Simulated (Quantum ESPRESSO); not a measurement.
## SiC (Moissanite 3C): zone-centre phonons

Aim: the zone-centre modes of SiC (Moissanite 3C).

Calculated with Quantum ESPRESSO 7.5; DFT LDA, scalar-relativistic, plane waves, PseudoDojo norm-conserving pseudopotentials.

The experiments to compare with:

“On melting of silicon carbide under pressure” (2012, arxiv:1210.3244) quotes from earlier work for SiC, 3C polytype (zincblende) (single crystals from silicon oxide and carbon black reaction at 2800 K, annealed in air): lattice constant a (a of cubic 3C-SiC starting crystals) 4.357 Å [Starting-material characterisation; no method, uncertainty or temperature given].

“Insight into the structural, elastic and electronic properties of a new orthorhombic 6O-SiC polytype” (2020, pmc:7200658) quotes from earlier work for SiC, cubic 3C zincblende (literature value): band gap (indirect gap) 2.4 eV [literature value; measurement temperature and method not stated].

“Infrared properties of SiC particles” (1999, arxiv:astro-ph/9903031) quotes from earlier work for SiC, 3C (beta, cubic zinc blende) (literature average; scatter up to 0.2): ε∞ (high-frequency dielectric constant) 6.49 [average of published experimental values; polytype label garbled in the row, 3C inferred …].

“Non-Destructive Mechanical Characterization of Sic Fibers by Raman Spectroscopy” (2007, arxiv:cond-mat/0701342) reports for SiC, beta-SiC (3C, zinc blende), by micro-Raman backscattering, 514.5 nm (near-stoichiometric polycrystalline SiC fibers (Hi-S, SA, Sylramic; C/Si below 1.1), cross sections, 300 K): Raman mode (TO at Gamma (degenerate TO1/TO2), approximate peak position) about 796 cm⁻¹ [polymer-derived SiC fibers with excess carbon and stacking disorder; satellite line near …].

For SiC, 3C (zinc blende) (high-purity CVD 3C-SiC wafer, 292 K), “Optical properties of silicon carbide for astrophysical applications I. New laboratory infrared reflectance spectra and optical constants” (2008, arxiv:0803.1210) gives, by FTIR reflectance, classical dispersion analysis: infrared mode (TO at Gamma) about 797.5 cm⁻¹ [TO position from reflectance band and dispersion fit; imperfect surface polish].

Report form: the programs' logs are mostly left out.

### 1. Starting point

The structure is cubic, space group F-43m (No. 216). Conventional cell: a = 4.358 Å, b = 4.358 Å, c = 4.358 Å, α = 90.00°, β = 90.00°, γ = 90.00°. Si has 4 C at 1.89 Å nearest. Nearest to C lie 4 Si at 1.89 Å. Farther neighbours are not listed.

Structure file:

```
CELL_PARAMETERS angstrom
-2.17900 0.00000 2.17900
0.00000 2.17900 2.17900
-2.17900 2.17900 0.00000
ATOMIC_POSITIONS crystal
Si 0.00000 0.00000 0.00000
C 0.25000 0.25000 0.25000
```

### 2. A first look

Before anything dear is run, a loose run with smearing shows whether this is a metal and how far the cell is from rest.

File probe.in:

```
&control
   calculation = 'scf'
   prefix = 'x'
   outdir = './tmp'
   pseudo_dir = './pseudo'
   tprnfor = .true.
   tstress = .true.
   verbosity = 'high'
/
&system
   ibrav = 2
   celldm(1) = 8.23542645
   nat = 2
   ntyp = 2
   ecutwfc = 90.0
   occupations = 'smearing'
   smearing = 'gaussian'
   degauss = 0.01
/
&electrons
   conv_thr = 1.0d-07
   mixing_beta = 0.7
   electron_maxstep = 100
/
ATOMIC_SPECIES
 Si     28.0850  Si.upf
 C      12.0110  C.upf
ATOMIC_POSITIONS crystal
 Si     0.000000000   0.000000000   0.000000000
 C      0.250000000   0.250000000   0.250000000
K_POINTS automatic
 8 8 8 0 0 0
```

On the command line:

```bash
$ OMP_NUM_THREADS=1 mpirun -n 8 pw.x -nk 8 -in probe.in > probe.out
```

Wall time 2.2 s (8 MPI ranks of Arm Neoverse V1, shared host).

This step gave:

```yaml
volume_per_atom: 10.35 Å³
pressure: -4.887 GPa
gap_on_the_k_mesh: 1.328 eV
```

A gap of 1.3 eV opens on this mesh, so the crystal is taken as an insulator; the start stands at -4.9 GPa.

### 3. Relaxing the cell and atoms

The relaxation runs at a cutoff a fifth above that of the response, since stress converges more slowly with the basis than frequencies do. Forces and stress are brought to rest with tight thresholds.

File relax.in:

```
&control
   calculation = 'vc-relax'
   prefix = 'x'
   outdir = './tmp'
   pseudo_dir = './pseudo'
   tprnfor = .true.
   tstress = .true.
   forc_conv_thr = 2.0d-05
   etot_conv_thr = 1.0d-07
   nstep = 40
/
&system
   ibrav = 2
   celldm(1) = 8.23542645
   nat = 2
   ntyp = 2
   ecutwfc = 108
   occupations = 'fixed'
   nbnd = 6
/
&electrons
   conv_thr = 1.0d-11
   mixing_beta = 0.7
   electron_maxstep = 100
/
&ions
/
&cell
   press_conv_thr = 0.2
/
ATOMIC_SPECIES
 Si     28.0850  Si.upf
 C      12.0110  C.upf
ATOMIC_POSITIONS crystal
 Si     0.000000000   0.000000000   0.000000000
 C      0.250000000   0.250000000   0.250000000
K_POINTS automatic
 10 10 10 0 0 0
```

On the command line:

```bash
$ OMP_NUM_THREADS=1 mpirun -n 8 pw.x -nk 8 -in relax.in > relax.out
```

It took 15 s on 8 MPI ranks.

The steps of the relaxation:

```
step  energy less that of the first step (eV)  largest force (eV/Å)  pressure (GPa)  volume (Å³)
   1                                   0.0000                0.0000           -4.90        20.69
   2                                  -0.0070                0.0000            0.61        20.18
   3                                  -0.0071                0.0000           -0.02        20.23
   4                                  -0.0071                0.0000            0.00        20.23
   5                                  -0.0071                0.0000            0.00        20.23
```

```
conventional cell, symmetrised  before  after  change
                         a (Å)   4.358  4.326  -0.7 %
                         b (Å)   4.358  4.326  -0.7 %
                         c (Å)   4.358  4.326  -0.7 %
              volume (Å³/atom)   10.35  10.12  -2.2 %
```

The relaxed structure:

```
Si C
1.0
    -2.16277    0.00000    2.16277
     0.00000    2.16277    2.16277
    -2.16277    2.16277    0.00000
Si C
1 1
Direct
  0.00000 0.00000 0.00000
  0.25000 0.25000 0.25000
```

The last row of the table of steps is pw.x's closing run on a basis chosen anew for the final cell, so its energy can jump.

Read from the output:

* volume per atom: 10.12 Å³
* pressure: 0.004 GPa
* gap on the k-mesh: 1.311 eV

The volume changes by -2.2 % from the cell with which this run began.

### 4. Ground state

The response is built on this ground state, so it is converged far tighter than an energy would need. With a gap, occupations are fixed, which also allows the response to an electric field.

File scf.in:

```
&control
   calculation = 'scf'
   prefix = 'x'
   outdir = './tmp'
   pseudo_dir = './pseudo'
   tprnfor = .true.
   tstress = .true.
/
&system
   ibrav = 2
   celldm(1) = 8.17407277
   nat = 2
   ntyp = 2
   ecutwfc = 90.0
   occupations = 'fixed'
   nbnd = 6
/
&electrons
   conv_thr = 1.0d-12
   mixing_beta = 0.7
   electron_maxstep = 100
/
ATOMIC_SPECIES
 Si     28.0850  Si.upf
 C      12.0110  C.upf
ATOMIC_POSITIONS crystal
 Si     0.000000000   0.000000000   0.000000000
 C      0.250000000   0.250000000   0.250000000
K_POINTS automatic
 12 12 12 0 0 0
```

On the command line:

```bash
$ OMP_NUM_THREADS=1 mpirun -n 8 pw.x -nk 8 -in scf.in > scf.out
```

Elapsed: 5.8 s, on 8 MPI ranks.

This step gave:

```yaml
pressure: 0.006000 GPa
```

The cell stands at 0.0060 GPa, close enough for phonons.

### 5. Linear response at Γ

At q = 0 one unit cell holds all displacements; symmetry groups them into irreducible representations that are solved one by one. The response to a field gives ε∞ and the Born charges, which polar modes need.

File ph.in:

```
phonons
&inputph
   prefix = 'x'
   outdir = './tmp'
   fildyn = 'g.dyn'
   tr2_ph = 1.0d-18
   epsil = .true.
/
0.000000000000 0.000000000000 0.000000000000
```

On the command line:

```bash
$ OMP_NUM_THREADS=1 mpirun -n 8 ph.x -nk 8 -in ph.in > ph.out
```

Elapsed: 34 s, on 8 MPI ranks; 4.5 min of CPU time.

Numbers from this step:

| Property | Result |
| --- | --- |
| miss of the charge sum rule | 0.001520 e |
| largest acoustic frequency at the zone centre before the sum rule | -0.95 cm⁻¹ |
| highest optical zone-centre mode (no LO-TO term) | 798.1 cm⁻¹ |
| lowest optical zone-centre mode | 798.1 cm⁻¹ |
| mean high-frequency dielectric constant | 6.879 |
| largest Born charge in size (third of the trace) | 2.724 e |

Born charge (rows field, columns displacement), before the sum rule (e), principal values of the symmetric part by kind of site:

```
atom  atoms with these values    low  middle   high   mean
 Si1                        1   2.72    2.72   2.72   2.72
  C2                        1  -2.72   -2.72  -2.72  -2.72
```

In full for Si1:

```
2.72 0.00 0.00
0.00 2.72 0.00
0.00 0.00 2.72
```

High-frequency dielectric tensor:

```
6.88 0.00 0.00
0.00 6.88 0.00
0.00 0.00 6.88
```

The acoustic modes at Γ come out as far as 0.9 cm⁻¹ from zero, where they should vanish, a small numerical error; the Born charges miss their sum rule by 0.0015 e, which is good.

### 6. Zone-centre analysis

A rigid shift of the crystal must cost nothing, but grids and finite bases break this; the acoustic sum rule is imposed before the matrix is diagonalised again. With Born charges the intensities follow, and the static dielectric tensor.

File dynmat.in:

```
&input
   fildyn = 'g.dyn'
   asr = 'simple'
   fileig = 'dynmat.eig'
   lperm = .true.
/
```

On the command line:

```bash
$ dynmat.x -in dynmat.in > dynmat.out
```

Elapsed: 0.47 s, on 1 thread.

Numbers from this step:

```yaml
mean_static_dielectric_constant: 10.24
```

Unit eigenvectors of the mass-weighted matrix after the sum rule; no LO-TO term. The modes at Γ (shares of kinetic energy by element, %):

```
mode  frequency (cm⁻¹)  symmetry  Si %  C %
   1               0.0  acoustic    70   30
   2               0.0  acoustic    70   30
   3               0.0  acoustic    70   30
   4             798.1        T2    30   70
   5             798.1        T2    30   70
   6             798.1        T2    30   70
```

Displacements in mode 6 (798.1 cm⁻¹), the largest set to 1:
```
Si1 -0.43  0.00  0.00
C2   1.00  0.00  0.00
```

Degenerate modes summed, no LO-TO term. Infrared lines, with heights relative to the strongest:

```
position (cm⁻¹)  lines merged  label  IR intensity, relative
            798             3     T2                     100
```

Static dielectric tensor (ions relaxed, fixed cell):

```
10.24  0.00  0.00
 0.00 10.24  0.00
 0.00  0.00 10.24
```

The rule moves no optical mode by more than 0.1 cm⁻¹.

### 7. The LO-TO splitting (1 0 0)

A longitudinal polar mode sets up a macroscopic field that stiffens it; the term hangs on the direction from which q goes to zero.

File dynmat.in:

```
&input
   fildyn = 'g.dyn'
   asr = 'simple'
   fileig = 'dynmat.eig'
   q(1) = 1.0
   q(2) = 0.0
   q(3) = 0.0
/
```

On the command line:

```bash
$ dynmat.x -in dynmat.in > dynmat.out
```

Run time: 0.45 s. Hardware: 1 thread.

Read from the output:

| Item | Value |
| --- | --- |
| highest mode moved by the LO-TO term | 973.9 cm⁻¹ |

Zone-centre frequencies as printed; negative means imaginary. Modes:

```
mode  frequency (cm⁻¹)
   1                 0
   2                 0
   3                 0
   4             798.1
   5             798.1
   6             973.9
```

The field moves one mode, from 798 to 974 cm⁻¹; the others stay.

### 8. What came out

```
space group after relaxation                                           : F-43m
volume per atom                                                        : 10.1 Å³
gap on the k-mesh                                                      : 1.31 eV
highest optical zone-centre mode (no LO-TO term)                       : 798.1 cm⁻¹
highest mode moved by the LO-TO term                                   : 973.9 cm⁻¹
mean high-frequency dielectric constant                                : 6.88
largest Born charge in size (third of the trace)                       : 2.72 e
mean static dielectric constant                                        : 10.2
imaginary optical modes at the zone centre (no q mesh in this session) : none
```

At the LDA level the optical modes of SiC (Moissanite 3C) at the zone centre (no LO-TO term) lie at 798 cm⁻¹. Along the directions run, the highest mode that the macroscopic field moves lies at 974 cm⁻¹. Lattice motion raises the mean dielectric constant from 6.879 to 10.24. The Lyddane-Sachs-Teller relation holds: (ωLO/ωTO)² is 1.49 and ε₀/ε∞ is 1.49. These are harmonic frequencies at zero temperature: anharmonic shifts and linewidths and thermal expansion are left out.

Comparison with the measured values:

| quantity | measured | LDA PseudoDojo norm-conserving, Quantum ESPRESSO |
| --- | --- | --- |
| lattice constant a (Å) | 4.357 | 4.326 (-0.7 %) |
| band gap (gap on the k-mesh) (eV) | 2.4 | 1.31 (-1.09 eV) |
| ε∞ (mean of the tensor) | 6.49 | 6.88 (+6.0 %) |
| Raman mode, TO at Gamma (degenerate … (cm⁻¹) | 796 | 798 (+0.3 %) |
| infrared mode, TO at Gamma (cm⁻¹) | 797.5 | 798 (+0.1 %) |

Measured values from arxiv:1210.3244 (2012), pmc:7200658 (2020), arxiv:astro-ph/9903031 (1999), arxiv:cond-mat/0701342 (2007) and arxiv:0803.1210 (2008).

**Verdict.** The lattice constant a is off by -0.7 %: fair agreement. The band gap is off by -1.09 eV. Local and semilocal functionals usually give gaps below the measured ones. The computed gap is read on a k-mesh, which can miss the band edges. Zero-point and thermal motion shift the measured gap. The ε∞ is off by +6.0 %: good agreement. The Raman mode is off by +0.3 %: good agreement. The infrared mode is off by +0.1 %: good agreement. The grades are ours: good and fair within 0.7 and 1.5 % for the lattice constant a, 7 and 18 % for the ε∞, 3 and 7 % for the Raman mode and 3 and 7 % for the infrared mode. For lattice constants, Raman mode and infrared mode the calculation has a static lattice, without zero-point motion or thermal expansion (measured at up to 300 K).

[Host names and launcher messages were left out of these logs when they were recorded.]

[Logs are printed without paths, hosts, clocks, repeated set-up lines and the standing remarks that a program may print on its own settings, such as how far it seeks lower states.]

[Hosts, paths, dates, database ids (printed as entryN), source tags and the programs' standing remarks are cut or masked in the printed files.]
